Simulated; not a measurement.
# H_O in Ga2O3 (R-3c), charge 0

How does the lattice of Ga2O3 (R-3c) respond to H_O at charge 0, and which states lie at the filling edge? The model is a cell of 80 host atoms with 1 O taken out and 1 H put in.

Calculated with an electronic-structure code; plane-wave PAW DFT, PBEsol; relaxation and single points of a defect supercell.

### Step 1. Set-up

The cell holds 80 atoms: 32 Ga, 47 O and 1 H. Cell: a = 10.665 Å, b = 10.665 Å, c = 10.665 Å, α = 55.9°, β = 55.9°, γ = 55.9°. It derives from Ga2O3 (space group R-3c). Nearest the centre at fractional (0.625, 0.276, 0.474): H48 at 0.00 Å, Ga1 at 1.93 Å, Ga42 at 1.93 Å, Ga53 at 2.08 Å, Ga54 at 2.08 Å, O80 at 2.62 Å, O19 at 2.62 Å, O15 at 2.72 Å.

Structure file:

```xyz
80
Lattice="5.0010 2.8873 8.9658 -5.0010 2.8873 8.9658 0.0000 -5.7747 8.9658" Properties=species:S:1:pos:R:3 pbc="T T T"
Ga    0.0000    0.0000   11.5084
Ga    0.0000    0.0000    8.6647
Ga    0.0000    0.0000    1.9403
Ga    0.0000    0.0000    4.7840
O     0.7571    1.5760    5.6036
O     0.9863   -1.4437    5.6036
O    -1.7434   -0.1323    5.6036
O    -0.7571   -1.5760    7.8451
O     1.7434    0.1323    7.8451
O    -0.9863    1.4437    7.8451
Ga    0.0000   -2.8873   15.9913
Ga    0.0000   -2.8873   13.1476
Ga    0.0000   -2.8873    6.4232
Ga    0.0000   -2.8873    9.2670
O     0.7571   -1.3114   10.0866
O     0.9863   -4.3310   10.0866
O    -1.7434   -3.0197   10.0866
O    -0.7571   -4.4633   12.3280
O     1.7434   -2.7550   12.3280
O    -0.9863   -1.4437   12.3280
Ga   -2.5005    1.4437   15.9913
Ga   -2.5005    1.4437   13.1476
Ga   -2.5005    1.4437    6.4232
Ga   -2.5005    1.4437    9.2670
O    -1.7434    3.0197   10.0866
O    -1.5142    0.0000   10.0866
O    -4.2439    1.3114   10.0866
O    -3.2576   -0.1323   12.3280
O    -0.7571    1.5760   12.3280
O    -3.4868    2.8873   12.3280
Ga   -2.5005   -1.4437   20.4742
Ga   -2.5005   -1.4437   17.6305
Ga   -2.5005   -1.4437   10.9061
Ga   -2.5005   -1.4437   13.7499
O    -1.7434    0.1323   14.5695
O    -1.5142   -2.8873   14.5695
O    -4.2439   -1.5760   14.5695
O    -3.2576   -3.0197   16.8109
O    -0.7571   -1.3114   16.8109
O    -3.4868    0.0000   16.8109
Ga    2.5005    1.4437   15.9913
Ga    2.5005    1.4437   13.1476
Ga    2.5005    1.4437    6.4232
Ga    2.5005    1.4437    9.2670
O     3.2576    3.0197   10.0866
O     3.4868    0.0000   10.0866
O     0.7571    1.3114   10.0866
H     1.7434   -0.1323   12.3280
O     4.2439    1.5760   12.3280
O     1.5142    2.8873   12.3280
Ga    2.5005   -1.4437   20.4742
Ga    2.5005   -1.4437   17.6305
Ga    2.5005   -1.4437   10.9061
Ga    2.5005   -1.4437   13.7499
O     3.2576    0.1323   14.5695
O     3.4868   -2.8873   14.5695
O     0.7571   -1.5760   14.5695
O     1.7434   -3.0197   16.8109
O     4.2439   -1.3114   16.8109
O     1.5142    0.0000   16.8109
Ga    0.0000    2.8873   20.4742
Ga    0.0000    2.8873   17.6305
Ga    0.0000    2.8873   10.9061
Ga    0.0000    2.8873   13.7499
O     0.7571    4.4633   14.5695
O     0.9863    1.4437   14.5695
O    -1.7434    2.7550   14.5695
O    -0.7571    1.3114   16.8109
O     1.7434    3.0197   16.8109
O    -0.9863    4.3310   16.8109
Ga    0.0000    0.0000   24.9572
Ga    0.0000    0.0000   22.1134
Ga    0.0000    0.0000   15.3891
Ga    0.0000    0.0000   18.2328
O     0.7571    1.5760   19.0524
O     0.9863   -1.4437   19.0524
O    -1.7434   -0.1323   19.0524
O    -0.7571   -1.5760   21.2938
O     1.7434    0.1323   21.2938
O    -0.9863    1.4437   21.2938
```

The host's dielectric constants go in as inputs: (4.48, 4.48, 4.34) for the electrons alone, (13.08, 13.08, 18.82) with the ions, from a response run on this crystal (DFPT, PBEsol) at that run's own cell.

The cell's shortest repeat is 10.0 Å.

Spin is on, and the cell's moment is fixed at 1 μB.

### Step 2. Geometry, PBEsol

Each atom starts 0.05 Å or so off its site in a random direction: a symmetric start keeps its symmetry, and would miss off-centre moves and Jahn–Teller distortions. Forces are taken at one point at (¼, ¼, ¼). The electron count is odd, so at least one spin is unpaired; this run locks the moment at 1 μB.

Input file q0_M1.relax/input.yaml:

```yaml
crystal:
  lattice:
    - [2.50051634, 1.4436738, 4.48291352]
    - [-2.50051634, 1.4436738, 4.48291352]
    - [0.0, -2.88734754, 4.48291354]
  atoms:
    - { symbol: Ga, position: [0.85572467, 0.85572467, 0.85572467] }
    - { symbol: Ga, position: [0.64427533, 0.64427533, 0.64427533] }
    - { symbol: Ga, position: [0.14427533, 0.14427533, 0.14427533] }
    - { symbol: Ga, position: [0.35572467, 0.35572467, 0.35572467] }
    - { symbol: O, position: [0.75, 0.4472156, 0.0527844] }
    - { symbol: O, position: [0.4472156, 0.0527844, 0.75] }
    - { symbol: O, position: [0.0527844, 0.75, 0.4472156] }
    - { symbol: O, position: [0.25, 0.5527844, 0.9472156] }
    - { symbol: O, position: [0.9472156, 0.25, 0.5527844] }
    - { symbol: O, position: [0.5527844, 0.9472156, 0.25] }
  supercell: [2, 2, 2]
  defects: [{ substitution: { at: 47, symbol: H } }]
basis:
  ecutwfc: 420
  xc_grid: 2
hamiltonian:
  xc: pbesol
  pseudopotentials: { kind: paw, paw: { folder: soft_1 }, xc_functional: pbe }
kpoints:
  mp_grid: { grid: [1, 1, 1], shift: [0.25, 0.25, 0.25] }
magnetization:
  spin_polarized: true
  initial_magnetization: 1
  spin_locking: { lock_magnetization: hard }
scf:
  occupations: { method: fixed }
  max_iter: 100
output:
  forces: true
  charged_corrections:
    epsilon: [4.48, 4.48, 4.34]
    static_epsilon: [13.08, 13.08, 18.82]
relax:
  f_tol: 0.02
  max_steps: 80
  random_displacement: { amplitude: 0.05, seed: 7353 }
checkpoint:
  write: "../q0_M1.relax.run"
  compress: false
  write_wavefunctions: true
  write_every: 100000
```

Started as:

```console
> dft run input.yaml --threads 4 --pin off --max-ram 15073MiB --backend cpu --events-out ev --progress --plain --runs-dir out
```

Numbers of over 12 decimals in the logs are rounded to 6 here.

The program printed:

```text
[... repeated set-up lines and file paths are left out, and long positions are rounded to six places ...]
Engine: dft, aarch64-unknown-linux-gnu
Pseudopotentials: kind: paw
Pseudopotential: Ga, paw, valence charge 13, recommended cutoff 420 eV (normal), soft_1/Ga.paw
Pseudopotential: O, paw, valence charge 6, recommended cutoff 420 eV (normal), soft_1/O.paw
Pseudopotential: H, paw, valence charge 1, recommended cutoff 420 eV (normal), soft_1/H.paw
Functional definition: PBEsol
  exchange = pbesol_x
  correlation = pbesol_c
Crystal: 80 atoms, lattice volume = 776.784 Å³
Basis set: ecut = 420 eV, 15215 PW (Γ), exchange–correlation on 144×144×144 points (8 copies of the dense FFT grid, shifted against one another)
Bands: 430, of which v1, the nominal top of the filled ones, is band 350 counted from 1 (349 counted from 0)
Symmetry: 1 space group operations
k-points: 1
Non-local potential: Ga, projectors of the file, l = 0: 2, l = 1: 2, l = 2: 3, l = 3: 1
Non-local potential: O, projectors of the file, l = 0: 2, l = 1: 2, l = 2: 1
Non-local potential: H, projectors of the file, l = 0: 2, l = 1: 1
PAW form: soft (Blöchl's): semilocal exchange-correlation on the pseudo side does not see the compensation charge
PAW frozen core: Ga, regenerated for the run's functional, and the local potential with it (the file was generated under x = pbe(κ = 0.804, μ = 0.219515), c = pbe(β = 0.066725))
PAW frozen core: O, regenerated for the run's functional, and the local potential with it (the file was generated under x = pbe(κ = 0.804, μ = 0.219515), c = pbe(β = 0.066725))
PAW one-centre angular grid: Ga, 590 points (default); XC on 64 Gauss nodes
PAW one-centre angular grid: O, 110 points (default); XC on 64 Gauss nodes
PAW one-centre angular grid: H, 110 points (default); XC on 64 Gauss nodes
Initial density: superposition of atomic densities (chi_scale 0.1, normalization cell, long waves kept (reshape's long-wave potential 0.35 eV rms))
Starting moments: Σ|m| = 1 μB on 80 of 80 sites
Initial wavefunctions: pseudopotential atomic-orbital guess
Functional: x = pbesol(κ = 0.804, μ = 0.123457), c = pbesol(β = 0.046)
SCF iter   1: F=—  HF=-146200.835460 eV  |F-HF|=—  |Δ(HF+E_count)|=         —  Δρ=6.08e-2 (↑5.81e-2 ↓6.08e-2)  dr2=4.74e1  dr2_m=4.63e-2  M=1.000 μB ∫|m|=1.059 μB  β_m=0.30  ethr=3.10e-3  ⟨swp⟩=4.0  Hψ=2352  notcnv=0  defer=152
preconditioner: auto → Resta (q_TF=auto, 2.681 Å⁻¹)  ε∞=4.5  [insulator: Δε(μ)=0.406 eV  Ē_g=18.934 eV  n_scr=276 (ndim 8)  ℏωp=35.2 eV  f_vac=0.000  ε∞_Penn≈4.5]
spin=Collinear: Resta preconditioning applied to the charge; magnetization (m = ρ↑ − ρ↓) channel mixes plain (no charge-response kernel on spin).
SCF iter   2: F=—  HF=-146192.380800 eV  |F-HF|=—  |Δ(HF+E_count)|=    8.45e0  Δρ=4.10e-2 (↑3.89e-2 ↓4.10e-2)  dr2=2.16e1  dr2_m=1.20e-2  M=1.000 μB ∫|m|=1.085 μB  β_m=0.60  ethr=3.10e-3  ⟨swp⟩=3.0  Hψ=1259  notcnv=0  defer=156
SCF iter   3: F=—  HF=-146184.519162 eV  |F-HF|=—  |Δ(HF+E_count)|=    7.86e0  Δρ=7.31e-3 (↑7.09e-3 ↓7.31e-3)  dr2=1.10e0  dr2_m=2.86e-4  M=1.000 μB ∫|m|=1.126 μB  β_m=0.57  ethr=3.10e-3  ⟨swp⟩=2.0  Hψ=1001  notcnv=0  defer=153
SCF iter   4: F=—  HF=-146184.151151 eV  |F-HF|=—  |Δ(HF+E_count)|=   3.68e-1  Δρ=2.19e-3 (↑2.19e-3 ↓2.19e-3)  dr2=1.37e-1  dr2_m=1.09e-4  M=1.000 μB ∫|m|=1.134 μB  β_m=0.74  ethr=1.57e-4  ⟨swp⟩=2.0  Hψ=1430  notcnv=0  defer=157
SCF iter   5: F=—  HF=-146184.251562 eV  |F-HF|=—  |Δ(HF+E_count)|=   1.00e-1  Δρ=1.33e-3 (↑1.33e-3 ↓1.31e-3)  dr2=3.70e-2  dr2_m=1.83e-5  M=1.000 μB ∫|m|=1.135 μB  β_m=0.80  ethr=1.96e-5  ⟨swp⟩=2.0  Hψ=1407  notcnv=0  defer=157
SCF iter   6: F=—  HF=-146184.258520 eV  |F-HF|=—  |Δ(HF+E_count)|=   6.96e-3  Δρ=2.76e-4 (↑2.76e-4 ↓2.63e-4)  dr2=2.12e-3  dr2_m=2.35e-5  M=1.000 μB ∫|m|=1.136 μB  β_m=0.84  ethr=5.29e-6  ⟨swp⟩=2.0  Hψ=1397  notcnv=0  defer=157
SCF iter   7: F=—  HF=-146184.258711 eV  |F-HF|=—  |Δ(HF+E_count)|=   1.91e-4  Δρ=1.52e-4 (↑1.50e-4 ↓1.52e-4)  dr2=5.86e-4  dr2_m=3.56e-7  M=1.000 μB ∫|m|=1.136 μB  β_m=0.82  ethr=3.03e-7  ⟨swp⟩=2.0  Hψ=1473  notcnv=0  defer=157
SCF iter   8: F=—  HF=-146184.258820 eV  |F-HF|=—  |Δ(HF+E_count)|=   1.09e-4  Δρ=7.65e-5 (↑7.65e-5 ↓7.58e-5)  dr2=1.51e-4  dr2_m=3.37e-7  M=1.000 μB ∫|m|=1.136 μB  β_m=0.73  ethr=8.38e-8  ⟨swp⟩=2.0  Hψ=1407  notcnv=0  defer=155
SCF iter   9: F=—  HF=-146184.258812 eV  |F-HF|=—  |Δ(HF+E_count)|=   8.06e-6  Δρ=1.64e-5 (↑1.64e-5 ↓1.52e-5)  dr2=7.88e-6  dr2_m=9.95e-8  M=1.000 μB ∫|m|=1.136 μB  β_m=0.87  ethr=1.43e-9  ⟨swp⟩=2.0  Hψ=2839  notcnv=0
SCF iter  10: F=-146184.258814 eV  HF=-146184.258818 eV  |F-HF|=3.48e-6  |Δ(HF+E_count)|=   5.76e-6  Δρ=1.33e-5 (↑1.33e-5 ↓1.32e-5)  dr2=4.30e-6  dr2_m=1.05e-9  M=1.000 μB ∫|m|=1.136 μB  ethr=1.13e-9  ⟨swp⟩=3.0  Hψ=2230  notcnv=0
SCF 1 converged in 10 iterations: F = -146184.258814 eV  dr2 = 4.30e-6
  greatest PAW one-centre occupation: 0.998 electrons in one spin orbital (limit 2), on the Ga atom at site 32 (counted from 0), in its partial waves of l = 2
relax step   1: F+E_penalty+E_count = -146184.25881414 eV  Δ(F+E_penalty+E_count) = +0.000e0 eV  max|allowed force component| = 1.657e0 eV/Å  Δτ_max = 0.0000 Å  (10 SCF iters, dr2 threshold 1.00e-5 eV, accepted)
[... the SCF cycles and remarks between the steps are left out from here to the last step ...]
relax step   2: F+E_penalty+E_count = -146185.81950464 eV  Δ(F+E_penalty+E_count) = -1.561e0 eV  max|allowed force component| = 8.479e-1 eV/Å  Δτ_max = 0.1301 Å  (6 SCF iters, dr2 threshold 1.00e-4 eV, accepted)
relax step   3: F+E_penalty+E_count = -146186.31327546 eV  Δ(F+E_penalty+E_count) = -4.938e-1 eV  max|allowed force component| = 3.668e-1 eV/Å  Δτ_max = 0.0879 Å  (6 SCF iters, dr2 threshold 4.49e-5 eV, accepted)
relax step   4: F+E_penalty+E_count = -146186.39428405 eV  Δ(F+E_penalty+E_count) = -8.101e-2 eV  max|allowed force component| = 3.126e-1 eV/Å  Δτ_max = 0.0642 Å  (6 SCF iters, dr2 threshold 2.52e-5 eV, accepted)
relax step   5: F+E_penalty+E_count = -146186.41485323 eV  Δ(F+E_penalty+E_count) = -2.057e-2 eV  max|allowed force component| = 4.137e-2 eV/Å  Δτ_max = 0.0366 Å  (5 SCF iters, dr2 threshold 1.83e-5 eV, accepted)
SCF iter   1: F=—  HF=-146186.417570 eV  |F-HF|=—  |Δ(HF+E_count)|=         —  Δρ=4.62e-4 (↑4.36e-4 ↓4.62e-4)  dr2=2.13e-3  dr2_m=1.78e-6  M=1.000 μB ∫|m|=1.142 μB  β_m=0.30  ethr=3.88e-6  ⟨swp⟩=4.0  Hψ=1925  notcnv=0  defer=157
SCF iter   2: F=—  HF=-146186.417166 eV  |F-HF|=—  |Δ(HF+E_count)|=   4.05e-4  Δρ=3.20e-4 (↑3.03e-4 ↓3.20e-4)  dr2=1.01e-3  dr2_m=9.16e-7  M=1.000 μB ∫|m|=1.142 μB  β_m=0.62  ethr=3.04e-7  ⟨swp⟩=1.0  Hψ=934  notcnv=0  defer=155
SCF iter   3: F=—  HF=-146186.416892 eV  |F-HF|=—  |Δ(HF+E_count)|=   2.74e-4  Δρ=2.99e-5 (↑2.96e-5 ↓2.99e-5)  dr2=2.71e-5  dr2_m=1.08e-8  M=1.000 μB ∫|m|=1.142 μB  β_m=0.63  ethr=1.45e-7  ⟨swp⟩=2.0  Hψ=1315  notcnv=0  defer=155
SCF iter   4: F=—  HF=-146186.416070 eV  |F-HF|=—  |Δ(HF+E_count)|=   8.22e-4  Δρ=1.38e-5 (↑1.37e-5 ↓1.38e-5)  dr2=6.04e-6  dr2_m=3.75e-9  M=1.000 μB ∫|m|=1.142 μB  β_m=0.81  ethr=3.88e-9  ⟨swp⟩=2.0  Hψ=1396  notcnv=0  defer=153
SCF iter   5: F=—  HF=-146186.416071 eV  |F-HF|=—  |Δ(HF+E_count)|=   1.34e-6  Δρ=7.14e-6 (↑7.00e-6 ↓7.14e-6)  dr2=1.32e-6  dr2_m=7.32e-10  M=1.000 μB ∫|m|=1.142 μB  β_m=0.73  ethr=8.63e-10  ⟨swp⟩=2.0  Hψ=992  notcnv=0  defer=153
SCF iter   6: F=—  HF=-146186.416071 eV  |F-HF|=—  |Δ(HF+E_count)|=   5.60e-8  Δρ=1.86e-6 (↑1.85e-6 ↓1.86e-6)  dr2=1.26e-7  dr2_m=5.43e-11  M=1.000 μB ∫|m|=1.142 μB  β_m=0.73  ethr=1.89e-10  ⟨swp⟩=2.0  Hψ=1406  notcnv=0  defer=153
SCF iter   7: F=-146186.416071 eV  HF=-146186.416071 eV  |F-HF|=1.86e-9  |Δ(HF+E_count)|=   1.57e-8  Δρ=6.11e-7 (↑6.07e-7 ↓6.11e-7)  dr2=1.40e-8  dr2_m=5.68e-12  M=1.000 μB ∫|m|=1.142 μB  ethr=1.43e-11  ⟨swp⟩=3.0  Hψ=2172  notcnv=0
SCF 6 converged in 7 iterations: F = -146186.416071 eV  dr2 = 1.40e-8
relax step   6: F+E_penalty+E_count = -146186.41607131 eV  Δ(F+E_penalty+E_count) = -1.218e-3 eV  max|allowed force component| = 7.874e-3 eV/Å  Δτ_max = 0.0049 Å  (7 SCF iters, accepted)
NSCF: frozen V_eff on 1 k-points
the band table was solved once a step of the walk had ended and its energy, with any forces and stress, was formed, with the checks that follow a solve (3240 applications of the Hamiltonian). They found nothing against the state; [...]
SCF converged after 7 iterations
Stability checked in part: among states of this total moment the steps that led to this state did not find it unstable. No probe was made; neither looks for a lower state of another moment (fixed_total_moment; see scf.lower_state_search)
Magnetization: 1.0000 μB (350.0000 up, 349.0000 down)
Absolute magnetization: 1.0254 μB (∫|ρ↑−ρ↓|, with the PAW one-centre terms)
Spin contamination: 0.0001 ħ² per cell (⟨S²⟩ above its minimum at these occupations)
Per-site moments (μB) at R_I (Å): [(0.00282731, 0.762519), (0.00605182, 0.790989), (0.00485281, 0.793912), [... 77 left out ...]
Free energy (F): -146186.416071 eV
Harris-Foulkes:  -146186.416071 eV  (|F-HF|=1.86e-9)
Internal energy: -146186.416071 eV  (E = F + TS)
E sigma→0 (E₀):  -146186.416071 eV
Fermi energy:    12.108013 (↑ 12.108013, ↓ 8.764218) eV
--- Per-component energies (eV) ---
  E_band       = -121.814380
  E_kinetic    = 11554.588014
  E_local      = -51573.249116  (includes V_loc(G=0)·N_el)
  E_nonlocal   = -274.816653
  E_hartree    = 30908.239511
  E_xc         = -5311.575305
  E_vxc        = -6042.420788  (∫ρ·V_xc dr)
  E_paw        = -70157.328648  (= ΣΔE_a)
  E_vpaw       = -15602.425432  (= ΣTr[D̂ρ^β])
  E_aug_tail   = 0.029661  (compensation charges beyond the density's cutoff)
  E_ewald      = -61361.577398
  E_core_change = 29.273864  (= ΣΔE_core)
  E_smearing   = -0.000000  (= −TS)
  E_closure    = -0.000000  (closes the sum)
  Σ components = -146186.416071   (vs F -146186.416071, Δ=0.00e0)
--- Forces (eV/Å), atoms counted from 1 ---
  atom   1  Ga     0.00230541     0.00035483    -0.00775486
  atom   2  Ga     0.00139095     0.00156336    -0.00464612
  [... 12 atoms left out ...]
  atom  15  O      0.00154702     0.00099199     0.00299491
  [... 3 atoms left out ...]
  atom  19  O      0.00108791     0.00260957     0.00078422
  [... 22 atoms left out ...]
  atom  42  Ga    -0.00145992    -0.00333851     0.00755470
  [... 5 atoms left out ...]
  atom  48  H     -0.00321017     0.00486780    -0.00102133
  [... 4 atoms left out ...]
  atom  53  Ga     0.00214169     0.00011015     0.00254589
  atom  54  Ga    -0.00117471    -0.00077372     0.00232980
  atom  55  O     -0.00182317    -0.00077479    -0.00158844
  [... 1 atom left out ...]
  atom  57  O      0.00201740     0.00068474    -0.00131289
  [... 22 atoms left out ...]
  atom  80  O     -0.00056257    -0.00027603    -0.00285784
  max |Σ_I F_I| component: 1.20e-5 eV/Å
--- Band table (eV) ---
  k-point 0 ↑: bands = ["-9.9617", "-9.5039", "-9.2044", "-9.1672", [... 422 left out ...] "20.5421", "20.5664", "20.5916", "20.6869"]
  k-point 0 ↓: bands = ["-9.9463", "-9.4887", "-9.1894", "-9.1527", [... 422 left out ...] "20.5705", "20.5961", "20.6207", "20.7170"]
--- Relaxed structure (6 steps of the walk, 6 accepted, 0 SCFs on fresh bases) ---
  F+E_penalty+E_count = -146186.41607131 eV   max|allowed force component| = 7.874e-3 eV/Å
  atoms:
    - { symbol: Ga, position: [0.424774, 0.429957, 0.423507] }
    - { symbol: Ga, position: [0.321425, 0.321639, 0.320292] }
    [... 12 atoms left out ...]
    - { symbol: O, position: [0.379778, 0.222645, 0.525952] }
    [... 3 atoms left out ...]
    - { symbol: O, position: [0.479041, 0.127261, 0.767455] }
    [... 22 atoms left out ...]
    - { symbol: Ga, position: [0.825763, 0.326067, 0.319602] }
    [... 5 atoms left out ...]
    - { symbol: H, position: [0.625245, 0.304400, 0.445205] }
    [... 4 atoms left out ...]
    - { symbol: Ga, position: [0.568068, 0.058665, 0.579748] }
    - { symbol: Ga, position: [0.682412, 0.169773, 0.690845] }
    - { symbol: O, position: [0.870723, 0.223601, 0.526909] }
    [... 1 atom left out ...]
    - { symbol: O, position: [0.529592, 0.372024, 0.716728] }
    [... 22 atoms left out ...]
    - { symbol: O, position: [0.771428, 0.982132, 0.622266] }
```

Elapsed: 4.1 min, on 4 threads of Arm Neoverse V1, shared host; peak memory 3.9 GiB.

Step by step:

| step | energy less that of the first step (eV) | largest force component (eV/Å) |
| --- | --- | --- |
| 1 | 0.0000 | 1.6574 |
| 2 | -1.5607 | 0.8479 |
| 3 | -2.0545 | 0.3668 |
| 4 | -2.1355 | 0.3126 |
| 5 | -2.1560 | 0.0414 |
| 6 | -2.1573 | 0.0079 |

The atoms that moved most (Å, from the sites as typed, ahead of the random displacement, the mean shift of all atoms taken out):

| atom | dx | dy | dz | length |
| --- | --- | --- | --- | --- |
| H48 | -0.141 | 0.244 | 0.000 | 0.281 |
| Ga53 | 0.045 | -0.097 | -0.087 | 0.138 |
| Ga54 | 0.061 | -0.087 | 0.086 | 0.137 |
| O57 | 0.029 | 0.038 | -0.058 | 0.075 |
| O46 | -0.048 | -0.006 | 0.057 | 0.075 |
| O80 | -0.069 | 0.024 | 0.009 | 0.074 |
| O19 | 0.014 | 0.072 | -0.009 | 0.074 |
| O77 | 0.036 | -0.052 | -0.023 | 0.067 |

The largest force component ends at 0.0079 eV/Å, within the tolerance of 0.02 eV/Å. The energy fell by 2.16 eV, counted from the randomly displaced start.

Neighbours of H48 at the end:

| atom | distance (Å) |
| --- | --- |
| Ga1 | 1.849 |
| Ga42 | 1.849 |
| Ga54 | 2.427 |
| Ga53 | 2.428 |
| O66 | 2.679 |
| O47 | 2.680 |
| O55 | 2.746 |
| O15 | 2.747 |
| O50 | 2.780 |
| O29 | 2.780 |
| O80 | 2.799 |
| O19 | 2.799 |

[end of part 1 of 2]

[Logs are printed without paths, hosts, clocks, repeated set-up lines and the standing remarks that a program may print on its own settings, such as how far it seeks lower states.]

[Hosts, paths, dates, database ids (printed as entryN), source tags and the programs' standing remarks are cut or masked in the printed files.]

[A defect's name tells the site on which it was built; relaxed atoms can leave that site.]

[For some hosts the program warned that the k-mesh of the response run may be too coarse for force constants and the static dielectric constant; such warnings are not shown here.]
